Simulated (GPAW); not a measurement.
## Quasiparticle gap of SrMg2Sb2 (P-3m1) in GPAW

Wanted: ground state, empty states, screening and self-energy for SrMg2Sb2 (P-3m1).

Main program and level: GPAW 26.7.0; LDA and many-body steps on it, plane waves.

Report form: the programs' logs are mostly left out.

## Step 1: The starting structure

Symmetry: P-3m1, No. 164, trigonal system. The conventional cell has a = 4.700 Å, b = 4.700 Å, c = 7.830 Å, α = 90.00°, β = 90.00°, γ = 120.00°. Nearest to Sr lie 6 Sb at 3.38 Å. Nearest to Mg lie 4 Sb at 2.86 to 2.91 Å. Nearest to Sb lie 4 Mg at 2.86 to 2.91 Å and 3 Sr at 3.38 Å. Farther neighbours are not listed.

As a file:

```cif
data_structure
_symmetry_space_group_name_H-M 'P-3m1'
_symmetry_Int_Tables_number 164
_cell_length_a 4.7000
_cell_length_b 4.7000
_cell_length_c 7.8300
_cell_angle_alpha 90.000
_cell_angle_beta 90.000
_cell_angle_gamma 120.000
_cell_volume 149.79
loop_
_atom_site_label
_atom_site_type_symbol
_atom_site_symmetry_multiplicity
_atom_site_Wyckoff_symbol
_atom_site_fract_x
_atom_site_fract_y
_atom_site_fract_z
_atom_site_occupancy
Sr1 Sr 1 a 0.00000 0.00000 0.00000 1
Mg1 Mg 2 d 0.33333 0.66667 0.62860 1
Sb1 Sb 2 d 0.33333 0.66667 0.25710 1
```

The cell and positions come from the Crystallography Open Database and are kept as given unless a step says otherwise. Spin-orbit coupling is left out unless a step names it.

## Step 2: Ground state

This step: GPAW 26.7.0; DFT, LDA, plane waves, PAW.

The ground-state density comes first.

File run.py:

```python
import json
import numpy as np
from gpaw.mpi import world
from ase import Atoms
from gpaw import GPAW, PW, FermiDirac

atoms = Atoms(['Sr', 'Mg', 'Mg', 'Sb', 'Sb'],
    cell=[[4.7000000000, 0.0000000000, 0.0000000000],
      [-2.3500000000, 4.0703193978, 0.0000000000],
      [0.0000000000, 0.0000000000, 7.8300000000]],
    scaled_positions=[[0.0000000000, 0.0000000000, 0.0000000000],
      [0.3333333333, 0.6666666667, 0.6286000000],
      [0.6666666667, 0.3333333333, 0.3714000000],
      [0.3333333333, 0.6666666667, 0.2571000000],
      [0.6666666667, 0.3333333333, 0.7429000000]],
    pbc=(True, True, True))
calc = GPAW(mode=PW(450),
    xc='LDA',
    kpts={'size': (6, 6, 4), 'gamma': True},
    occupations=FermiDirac(0.001),
    nbands=-8,
    convergence={'density': 1e-6, 'bands': -3},
    maxiter=100,
    txt='gs.txt')
atoms.calc = calc
res = {'energy': atoms.get_potential_energy()}
kpts = calc.get_ibz_k_points()
res['kpts'] = kpts
res['eigenvalues'] = [calc.get_eigenvalues(kpt=k) for k in range(len(kpts))]
res['n_electrons'] = calc.get_number_of_electrons()
calc.write('gs.gpw')

if world.rank == 0:
    with open('result.json', 'w') as f:
        json.dump(res, f, default=lambda x: x.tolist())
```

Launch:

```sh
$ mpirun -n 4 gpaw python run.py
```

It took 58 s on 4 MPI ranks of Arm Neoverse V1, shared host; peak memory 0.83 GiB.

Numbers from this step:

```
total energy               : -19.82 eV
gap                        : 0.9446 eV
k of the valence top       : 0, 0, 0
k of the conduction bottom : 0.5, 0.5, 0
least direct gap           : 1.535 eV
```

The gap is indirect, with the least direct gap 0.59 eV higher.

## Step 3: Empty states on the mesh, 3×3×2 mesh, 96 bands

The sums over transitions need many empty states on a uniform mesh; this step solves for them.

File run.py:

```python
import json
import numpy as np
from gpaw.mpi import world
from gpaw import GPAW

calc = GPAW('gs.gpw').fixed_density(kpts={'size': (3, 3, 2), 'gamma': True},
    nbands=112,
    convergence={'bands': 96},
    txt='nscf.txt')
calc.write('full.gpw', mode='all')
res = {}
kpts = calc.get_ibz_k_points()
res['kpts'] = kpts
res['eigenvalues'] = [calc.get_eigenvalues(kpt=k) for k in range(len(kpts))]
res['n_electrons'] = calc.get_number_of_electrons()

if world.rank == 0:
    with open('result.json', 'w') as f:
        json.dump(res, f, default=lambda x: x.tolist())
```

Launch:

```sh
$ mpirun -n 4 gpaw python run.py
```

Run time: 23 s. Hardware: 4 MPI ranks; peak memory 0.79 GiB.

This step gave:

* gap: 1.225 eV
* k of the valence top: 0, 0, 0
* k of the conduction bottom: 0.3333, 0, 0
* least direct gap: 1.535 eV
* k points computed: 6
* lowest point of the top converged band, above the valence top: 27.36 eV

On this mesh the gap is 1.225 eV. The earlier step found 0.945 eV, so this mesh misses an edge.

## Step 4: Screening and self-energy, 3×3×2 mesh, 86 bands, screening to 40 eV

G0W0 replaces the xc potential by the self-energy, built once from these orbitals. Only a window of levels is corrected, while the sums run over the empty bands that the input names.

This step: G0W0 on LDA, plane waves, PAW.

File run.py:

```python
import json
import numpy as np
from gpaw.mpi import world
from gpaw.response.g0w0 import G0W0

gw = G0W0('full.gpw',
    filename='gw',
    kpts=[0, 2],
    bands=(28, 32),
    ecut=40,
    nbands=86,
    integrate_gamma='WS',
    ppa=True)
gw.calculate()
res = {mode: {k: v for k, v in r.items() if k != 'sigma_eskwn'}
       for mode, r in gw.all_results.items()}

if world.rank == 0:
    with open('result.json', 'w') as f:
        json.dump(res, f, default=lambda x: x.tolist())
```

Launch:

```sh
$ mpirun -n 4 gpaw python run.py
```

The job ended after 19 s (4 MPI ranks; peak memory 1.5 GiB; 74 s of CPU time).

Numbers from this step:

```
G0W0 gap on the points computed              : 1.600 eV
least direct G0W0 gap on the computed points : 2.064 eV
Z at the valence top                         : 0.7884
Z at the conduction bottom                   : 0.7948
starting gap on the mesh                     : 1.225 eV
k of the valence top                         : 0, 0, 0
k of the conduction bottom                   : 0.3333, 0, 0
```

The gap on the mesh goes from 1.22 eV to 1.60 eV, a correction of +0.38 eV. The start differs from the 0.94 eV found before because the two sample other k points.

Limits: finite bands, cutoff and mesh; no spin-orbit coupling; coarse k mesh. v1 is the top filled band, c1 the lowest empty one. The levels before and after the correction (eV, zero at the valence-band top of each column):

|  | conduction bottom | valence top |
| --- | --- | --- |
| Kohn-Sham | 1.22 | 0.00 |
| G0W0 | 1.60 | 0.00 |

|  | level | energy (eV) |
| --- | --- | --- |
| Kohn-Sham | Γ v2-v1 | 0.000 |
| Kohn-Sham | Γ c1 | 1.535 |
| Kohn-Sham | Γ c2 | 1.588 |
| Kohn-Sham | (0.333 0 0) v2 | -0.994 |
| Kohn-Sham | (0.333 0 0) v1 | -0.814 |
| Kohn-Sham | (0.333 0 0) c1 | 1.225 |
| Kohn-Sham | (0.333 0 0) c2 | 2.612 |
| G0W0 | Γ v2-v1 | 0.000 |
| G0W0 | Γ c1 | 2.064 |
| G0W0 | Γ c2 | 2.343 |
| G0W0 | (0.333 0 0) v2 | -1.085 |
| G0W0 | (0.333 0 0) v1 | -0.899 |
| G0W0 | (0.333 0 0) c1 | 1.600 |
| G0W0 | (0.333 0 0) c2 | 3.209 |

## Step 5: Where the time went

Times are wall times on 4 MPI ranks of Arm Neoverse V1, shared host, good to a factor of about two.

| step | time | share | memory (GiB) |
| --- | --- | --- | --- |
| ground state | 58 s | 58 % | 0.83 |
| empty states on the mesh | 23 s | 23 % | 0.79 |
| screening and self-energy | 19 s | 19 % | 1.5 |

## Step 6: Summary of results

```
LDA gap                              : 0.94 eV, indirect
G0W0 gap on the mesh                 : 1.60 eV
G0W0 gap over the zone (rigid shift) : 1.32 eV
GW settings                          : 3×3×2 mesh, 86 bands, screening to 40 eV, Godby-Needs plasmon pole
known limits                         : not at the basis limit; no spin-orbit coupling; coarse k mesh
```

In words: G0W0 moves the gap on the mesh from 1.22 eV to 1.60 eV (+0.38 eV), with Z of 0.79 and 0.79 at the edges. The mesh misses the band edges by 0.28 eV in all; a rigid shift gives 1.32 eV for the zone. Only 2 of the mesh's irreducible points were corrected, so a valley elsewhere could overtake. The dearest step here is «ground state». Bands and cutoff are finite, so the gap is not at the basis limit. The miss can reach some tenths of an eV and take either sign; the mesh is an error of its own. These stock PAW sets were not made for GW. In the G0W0 run levels were corrected at 2 k points alone, so a gap called «on the mesh» is the least over those, and an edge elsewhere would be missed. A denser mesh or path gives a starting gap of 0.94 eV: the GW mesh misses a band edge, so its gaps are not the fundamental one. The 3×3×2 mesh is coarse for this cell, which bears on the long-range parts of exchange and screening. The many-body steps are scalar-relativistic: spin-orbit coupling is not in them.

[Paths, hosts, dates, memory and timing lines, banners, echoed tables and standing remarks are left out of the program output.]

[Logs are printed without paths, hosts, clocks, repeated set-up lines and the standing remarks that a program may print on its own settings, such as how far it seeks lower states.]

[Runs of the session that timed out or met a known fault of the program may be left out.]

[Hosts, paths, dates, database ids (printed as entryN), source tags and the programs' standing remarks are cut or masked in the printed files.]
